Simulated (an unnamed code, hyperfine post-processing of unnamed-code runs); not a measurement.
## CdIn2O4: muon and muonium states

Wanted: stable muon positions in CdIn2O4, their energies and their couplings to electrons and nuclei. The muon is a hydrogen atom in the runs.

Main program and level: unnamed code; DFT, PBE, plane-wave PAW, PAW set soft_2, spin-polarised where the cell is neutral, scalar-relativistic.

This is a report of a sequence of runs, with most program output left out.

In doubt: warnings of the run leave room for a lower electronic state (step 3), so energies may not be the lowest and differences between runs may mislead.

## (1) The structure

The cell holds 15 atoms: 4 In, 2 Cd, 8 O and 1 H. Cell: a = 6.481 Å, b = 6.481 Å, c = 6.481 Å, α = 60.0°, β = 120.0°, γ = 120.0°. It derives from CdIn2O4. Nearest the centre at fractional (0.270, 0.263, 0.274): H15 at 0.00 Å, O10 at 1.95 Å, O14 at 1.97 Å, O7 at 2.03 Å, O11 at 2.08 Å, In4 at 2.08 Å, In3 at 2.09 Å, Cd6 at 2.12 Å. The cell carries charge +1.

## (2) Start at (0.270, 0.263, 0.274), cell charge +1

The muon is put into a void, 1.95 Å from the nearest atom. The cell has one electron fewer, as for a bare positive muon.

input.yaml reads:

```yaml
crystal:
  lattice:
    - [0.0, 4.583, 4.583]
    - [4.583, -4.583, 0.0]
    - [4.583, 0.0, -4.583]
  atoms:
    - { symbol: In, position: [0.875, 0.625, 0.125] }
    - { symbol: In, position: [0.875, 0.125, 0.625] }
    - { symbol: In, position: [0.875, 0.125, 0.125] }
    - { symbol: In, position: [0.375, 0.125, 0.125] }
    - { symbol: Cd, position: [0.25, 0.75, 0.75] }
    - { symbol: Cd, position: [0.5, 0.5, 0.5] }
    - { symbol: O, position: [0.115, 0.885, 0.345] }
    - { symbol: O, position: [0.635, 0.905, 0.365] }
    - { symbol: O, position: [0.655, 0.885, 0.885] }
    - { symbol: O, position: [0.635, 0.365, 0.365] }
    - { symbol: O, position: [0.115, 0.345, 0.885] }
    - { symbol: O, position: [0.635, 0.365, 0.905] }
    - { symbol: O, position: [0.115, 0.885, 0.885] }
    - { symbol: O, position: [0.095, 0.365, 0.365] }
    - { symbol: H, position: [0.26971, 0.26316, 0.27407] }
total_charge: 1
kpoints:
  mp_grid: { grid: [2, 2, 2] }
scf:
  lower_state_search: "off"
  occupations: { method: fermi_dirac, width: 0.02 }
hamiltonian:
  xc: pbe
output:
  efg:
    contact_densities: true
    quadrupole_moments_barn: { In: 0.772, O: -0.02558 }
  forces: true
# [... lines on directions and stored grids left out ...]
relax:
  f_tol: 0.03
  max_steps: 35
```

Launch:

```bash
$ dft run input.yaml --threads 2 --pin off --max-ram 5120MiB --backend cpu --events-out ev --progress --plain --runs-dir out
```

Elapsed: 60 s, on 2 threads of Arm Neoverse V2, shared host; peak memory 0.64 GiB.

Step by step:

| step | energy less that of the first step (eV) | largest force component (eV/Å) |
| --- | --- | --- |
| 1 | 0.0000 | 1.1751 |
| 2 | -0.5082 | 0.5280 |
| 3 | -0.7459 | 0.7894 |
| 4 | -1.1841 | 1.6522 |
| 5 | -2.0684 | 2.5694 |
| 6 | -1.9894 | 8.3846 |
| 7 | -2.6050 | 1.7803 |
| 8 | -2.8087 | 1.4389 |
| 9 | -2.9829 | 0.4226 |
| 10 | -3.0888 | 0.7927 |
| 11 | -3.1670 | 0.4646 |
| 12 | -3.1899 | 0.0815 |
| 13 | -3.1922 | 0.0313 |
| 14 | -3.1923 | 0.0275 |

Relaxation step 6 was tried and not accepted.

The atoms that moved most (Å):

| atom | dx | dy | dz | length |
| --- | --- | --- | --- | --- |
| H15 | 0.488 | 1.222 | -0.038 | 1.316 |
| O10 | -0.074 | -0.088 | -0.371 | 0.388 |
| Cd6 | 0.179 | -0.292 | -0.102 | 0.357 |
| In4 | -0.150 | -0.083 | 0.103 | 0.200 |
| O8 | 0.015 | -0.153 | 0.104 | 0.186 |
| O14 | -0.037 | -0.163 | -0.042 | 0.172 |
| In1 | -0.030 | -0.073 | 0.106 | 0.132 |
| O13 | -0.080 | -0.087 | 0.053 | 0.130 |

Final coordinates:

```cif
data_structure
_symmetry_space_group_name_H-M 'P 1'
_symmetry_Int_Tables_number 1
_cell_length_a 6.4813
_cell_length_b 6.4813
_cell_length_c 6.4813
_cell_angle_alpha 60.000
_cell_angle_beta 120.000
_cell_angle_gamma 120.000
_cell_volume 192.52
loop_
_atom_site_label
_atom_site_type_symbol
_atom_site_fract_x
_atom_site_fract_y
_atom_site_fract_z
_atom_site_occupancy
In1 In 0.87537 0.64120 0.10226 1
In2 In 0.86645 0.12639 0.61187 1
In3 In 0.87133 0.13348 0.11005 1
In4 In 0.36077 0.12894 0.08831 1
Cd5 Cd 0.23917 0.74267 0.73832 1
Cd6 Cd 0.47653 0.54024 0.49877 1
O7 O 0.10970 0.89474 0.32228 1
O8 O 0.63122 0.93466 0.33863 1
O9 O 0.65374 0.88678 0.87853 1
O10 O 0.57684 0.32601 0.38774 1
O11 O 0.10078 0.33720 0.87045 1
O12 O 0.63453 0.37636 0.90345 1
O13 O 0.10255 0.89147 0.86098 1
O14 O 0.06860 0.37414 0.34772 1
H15 H 0.45212 0.17890 0.46470 1
```

Nearest to the muon at the end: O 0.98 Å, O 2.18 Å, In 2.36 Å, Cd 2.38 Å, In 2.50 Å, O 2.53 Å. The second moment of the nuclear dipoles gives a zero-field width Δ of 0.248 μs⁻¹.

## (3) Start at (0.270, 0.263, 0.274), neutral cell

The muon is put into a void, 1.95 Å from the nearest atom. The cell keeps the electron, as for muonium.

input.yaml, as its differences from that of step 2:

```diff
@@ -20,4 +20,5 @@
     - { symbol: O, position: [0.095, 0.365, 0.365] }
-    - { symbol: H, position: [0.26971, 0.26316, 0.27407] }
-total_charge: 1
+    - { symbol: H, position: [0.26971, 0.26316, 0.27407], spin: 0.8 }
+magnetization:
+  spin_polarized: true
 kpoints:
```

Wall time 5.5 min (2 threads); peak memory 1.1 GiB.

The steps of the relaxation:

| step | energy less that of the first step (eV) | largest force component (eV/Å) |
| --- | --- | --- |
| 1 | 0.0000 | 0.8315 |
| 2 | -0.2734 | 0.2280 |
| 3 | -0.3493 | 0.2182 |
| 4 | -0.3697 | 0.3591 |
| 5 | -0.4088 | 0.1686 |
| 6 | -0.4612 | 0.1946 |
| 7 | -0.5192 | 0.2560 |
| 8 | -0.5531 | 0.6330 |
| 9 | -0.6394 | 0.3885 |
| 10 | -0.7027 | 0.1159 |
| 11 | -0.7289 | 0.0695 |
| 12 | -0.7352 | 0.0104 |
| 13 | -0.7355 | 0.0062 |

The atoms that moved most (Å):

| atom | dx | dy | dz | length |
| --- | --- | --- | --- | --- |
| H15 | 0.911 | 1.042 | -1.052 | 1.738 |
| O7 | -0.111 | -0.105 | 0.106 | 0.186 |
| O10 | -0.096 | -0.044 | 0.122 | 0.161 |
| O14 | -0.096 | -0.121 | 0.045 | 0.161 |
| Cd5 | -0.053 | -0.087 | 0.087 | 0.134 |
| O8 | -0.062 | -0.077 | 0.078 | 0.126 |
| In1 | -0.065 | -0.075 | 0.075 | 0.125 |
| In3 | -0.065 | -0.074 | 0.075 | 0.124 |

The relaxed structure:

```xyz
15
Lattice="0.0000 4.5830 4.5830 4.5830 -4.5830 0.0000 4.5830 0.0000 -4.5830" Properties=species:S:1:pos:R:3 pbc="T T T"
In    3.3720    1.0711    3.5126
In    3.3726    3.3629    1.2209
In    1.0805    3.3629    3.5123
In    1.0806    1.0713    1.2208
Cd    6.8218   -2.3781   -2.2042
Cd    4.5056   -0.0616    0.0623
O     5.5258   -3.6339   -0.9484
O     5.7585   -1.3146    1.3152
O     8.0774   -1.0826   -0.9483
O     3.2499    1.1936    1.3591
O     5.5692   -1.1256   -3.4568
O     5.8016    1.1935   -1.1929
O     8.0775   -3.6340   -3.4997
O     3.2499   -1.3583   -1.1929
H     3.3728    1.0719   -1.0716
```

Nearest to the muon at the end: Cd 1.96 Å, Cd 1.96 Å, O 2.43 Å, O 2.43 Å, O 2.43 Å, O 2.44 Å. The cell's moment is 0.50 μB: the electron is only partly bound, so no coupling is read.

## (4) Start at (0.131, 1.045, 0.196), cell charge +1

The muon is put 1.00 Å from its nearest atom, a rough guess at a bonding site. The cell has one electron fewer, as for a bare positive muon.

input.yaml, as its differences from that of step 3:

```diff
@@ -20,5 +20,4 @@
     - { symbol: O, position: [0.095, 0.365, 0.365] }
-    - { symbol: H, position: [0.26971, 0.26316, 0.27407], spin: 0.8 }
-magnetization:
-  spin_polarized: true
+    - { symbol: H, position: [0.13136, 1.04474, 0.19617] }
+total_charge: 1
 kpoints:
@@ -35,3 +34,2 @@
   forces: true
-# [... lines on directions and stored grids left out ...]
 relax:
```

Wall time 41 s (2 threads); peak memory 0.63 GiB; 78 s of CPU time.

Relaxation path:

| step | energy less that of the first step (eV) | largest force component (eV/Å) |
| --- | --- | --- |
| 1 | 0.0000 | 6.3986 |
| 2 | -1.4119 | 1.3669 |
| 3 | -1.7540 | 0.8726 |
| 4 | -2.0385 | 0.8139 |
| 5 | -2.2715 | 1.0565 |
| 6 | -2.5124 | 0.7741 |
| 7 | -2.7039 | 0.5511 |
| 8 | -2.8368 | 0.1766 |
| 9 | -2.8248 | 0.4146 |
| 10 | -2.8571 | 0.1379 |
| 11 | -2.8631 | 0.0130 |
| 12 | -2.8631 | 0.0128 |

Relaxation step 9 was tried and not accepted.

The atoms that moved most (Å):

| atom | dx | dy | dz | length |
| --- | --- | --- | --- | --- |
| H15 | 1.167 | 0.440 | -0.457 | 1.328 |
| O7 | 0.282 | -0.041 | 0.056 | 0.290 |
| Cd5 | 0.024 | 0.180 | -0.181 | 0.256 |
| In1 | -0.191 | -0.043 | 0.037 | 0.199 |
| In4 | -0.154 | -0.037 | 0.119 | 0.199 |
| O11 | -0.182 | 0.031 | -0.025 | 0.187 |
| O10 | -0.141 | -0.043 | 0.078 | 0.167 |
| In3 | -0.128 | -0.095 | 0.043 | 0.166 |

The relaxed structure:

```cif
data_structure
_symmetry_space_group_name_H-M 'P 1'
_symmetry_Int_Tables_number 1
_cell_length_a 6.4813
_cell_length_b 6.4813
_cell_length_c 6.4813
_cell_angle_alpha 60.000
_cell_angle_beta 120.000
_cell_angle_gamma 120.000
_cell_volume 192.52
loop_
_atom_site_label
_atom_site_type_symbol
_atom_site_fract_x
_atom_site_fract_y
_atom_site_fract_z
_atom_site_occupancy
In1 In 0.85356 0.61290 0.09547 1
In2 In 0.85977 0.12157 0.60026 1
In3 In 0.85535 0.12609 0.09588 1
In4 In 0.36711 0.12525 0.09105 1
Cd5 Cd 0.25246 0.71328 0.79203 1
Cd6 Cd 0.49056 0.51146 0.47056 1
O7 O 0.14726 0.92631 0.36513 1
O8 O 0.62677 0.91678 0.33576 1
O9 O 0.65907 0.87957 0.87856 1
O10 O 0.62338 0.36273 0.33645 1
O11 O 0.09578 0.31892 0.87127 1
O12 O 0.62169 0.36158 0.87846 1
O13 O 0.09647 0.87883 0.87606 1
O14 O 0.07529 0.36533 0.33781 1
H15 H 0.25686 0.07413 0.42141 1
```

Nearest to the muon at the end: O 0.98 Å, O 2.30 Å, Cd 2.37 Å, In 2.41 Å, O 2.41 Å, In 2.45 Å. The second moment of the nuclear dipoles gives a zero-field width Δ of 0.246 μs⁻¹.

## (5) Start at (0.257, 1.074, 0.421), neutral cell

The electron is added to the relaxed positive state, to see whether it binds there.

input.yaml reads:

```yaml
crystal:
  lattice:
    - [0.0, 4.583, 4.583]
    - [4.583, -4.583, 0.0]
    - [4.583, 0.0, -4.583]
  atoms:
    - { symbol: In, position: [0.8535570066, 0.6128991433, 0.0954736852] }
    - { symbol: In, position: [0.8597663727, 0.1215748453, 0.6002636631] }
    - { symbol: In, position: [0.8553495995, 0.1260855521, 0.095877651] }
    - { symbol: In, position: [0.3671095907, 0.125253827, 0.0910451928] }
    - { symbol: Cd, position: [0.2524606778, 0.7132828357, 0.7920331223] }
    - { symbol: Cd, position: [0.4905576799, 0.5114589237, 0.470564876] }
    - { symbol: O, position: [0.1472573817, 0.9263111333, 0.3651294371] }
    - { symbol: O, position: [0.6267668654, 0.9167783986, 0.3357649641] }
    - { symbol: O, position: [0.6590671376, 0.8795660542, 0.8785558168] }
    - { symbol: O, position: [0.6233781041, 0.3627334781, 0.3364540682] }
    - { symbol: O, position: [0.0957792279, 0.3189209643, 0.8712705219] }
    - { symbol: O, position: [0.6216947038, 0.3615810357, 0.8784604554] }
    - { symbol: O, position: [0.096468195, 0.8788322833, 0.8760590838] }
    - { symbol: O, position: [0.0752875805, 0.3653302042, 0.3378052216] }
    - { symbol: H, position: [0.2568598769, 1.0741313212, 0.4214122409], spin: 0.8 }
magnetization:
  spin_polarized: true
kpoints:
  mp_grid: { grid: [2, 2, 2] }
scf:
  lower_state_search: "off"
  occupations: { method: fermi_dirac, width: 0.02 }
hamiltonian:
  xc: pbe
output:
  efg:
    contact_densities: true
    quadrupole_moments_barn: { In: 0.772, O: -0.02558 }
  forces: true
# [... lines on directions and stored grids left out ...]
relax:
  f_tol: 0.03
  max_steps: 35
```

Run time: 90 s. Hardware: 2 threads; peak memory 0.72 GiB.

The steps of the relaxation:

| step | energy less that of the first step (eV) | largest force component (eV/Å) |
| --- | --- | --- |
| 1 | 0.0000 | 0.2994 |
| 2 | -0.0149 | 0.0820 |
| 3 | -0.0167 | 0.0329 |
| 4 | -0.0180 | 0.0300 |
| 5 | -0.0199 | 0.2063 |
| 6 | -0.0234 | 0.0551 |
| 7 | -0.0245 | 0.0176 |

The atoms that moved most (Å):

| atom | dx | dy | dz | length |
| --- | --- | --- | --- | --- |
| H15 | 0.027 | 0.166 | 0.195 | 0.257 |
| O10 | -0.061 | -0.025 | -0.080 | 0.104 |
| In4 | -0.077 | -0.011 | 0.057 | 0.096 |
| In1 | 0.052 | -0.019 | -0.050 | 0.075 |
| In2 | -0.027 | -0.038 | -0.058 | 0.074 |
| In3 | 0.054 | 0.043 | 0.006 | 0.070 |
| O7 | 0.054 | 0.019 | 0.037 | 0.068 |
| O14 | 0.030 | -0.017 | -0.057 | 0.067 |

The relaxed structure:

```cif
data_structure
_symmetry_space_group_name_H-M 'P 1'
_symmetry_Int_Tables_number 1
_cell_length_a 6.4813
_cell_length_b 6.4813
_cell_length_c 6.4813
_cell_angle_alpha 60.000
_cell_angle_beta 120.000
_cell_angle_gamma 120.000
_cell_volume 192.52
loop_
_atom_site_label
_atom_site_type_symbol
_atom_site_fract_x
_atom_site_fract_y
_atom_site_fract_z
_atom_site_occupancy
In1 In 0.85166 0.61520 0.10455 1
In2 In 0.84639 0.11645 0.59954 1
In3 In 0.86659 0.12792 0.10588 1
In4 In 0.36365 0.12423 0.07524 1
Cd5 Cd 0.24781 0.71240 0.79064 1
Cd6 Cd 0.48419 0.50948 0.47048 1
O7 O 0.15919 0.93419 0.36902 1
O8 O 0.62247 0.91497 0.33177 1
O9 O 0.65450 0.88356 0.88089 1
O10 O 0.60521 0.35004 0.33578 1
O11 O 0.09350 0.31784 0.86798 1
O12 O 0.63144 0.36751 0.88048 1
O13 O 0.08514 0.87651 0.86730 1
O14 O 0.07051 0.36423 0.34547 1
H15 H 0.29912 0.08018 0.42116 1
```

Nearest to the muon at the end: O 0.99 Å, O 1.99 Å, In 2.34 Å, Cd 2.41 Å, Cd 2.54 Å, In 2.58 Å. The cell's moment is 0.00 μB: the start moment was lost and the run ended unpolarised, so it gives no muonium coupling; whether a polarised solution lies lower at this site wasn't tested.

## (6) The sites together

| start | cell charge | energy above the lowest of this charge (eV) | nearest atoms (Å) | A_iso (MHz) | Δ (μs⁻¹) |
| --- | --- | --- | --- | --- | --- |
| 1 | +1 | 0.00 | O 0.98, O 2.18 | - | 0.248 |
| 1 | 0 | 0.84 | Cd 1.96, Cd 1.96 | - | - |
| 2 | +1 | 0.00 | O 0.98, O 2.30 | - | 0.246 |
| 2 | 0 | 0.00 | O 0.99, O 1.99 | - | - |

## (7) Summary of results

```yaml
lowest_site_found_positive_muon: O 0.98, O 2.30 Å; Δ 0.246 μs⁻¹
lowest_site_found_neutral_cell: O 0.99, O 1.99 Å; no coupling read
```

In words: The positive muon binds to one O at 0.98 Å. In zero field the polarisation of the positive muon would relax on a scale of 1/Δ = 4.1 μs. Only a few starting points were tried, so a lower site may exist. The muon is held at rest: its zero-point motion, several tenths of an eV, can reorder sites and changes contact couplings. A charged cell sits in a uniform background, and the muon's images lie only 6.5 Å apart, which can shift site energies by tenths of an eV. Semilocal functionals tend to spread the electron of a neutral centre too far.

[Logs are printed without paths, hosts, clocks, repeated set-up lines and the standing remarks that a program may print on its own settings, such as how far it seeks lower states.]

[Hosts, paths, dates, database ids (printed as entryN), source tags and the programs' standing remarks are cut or masked in the printed files.]
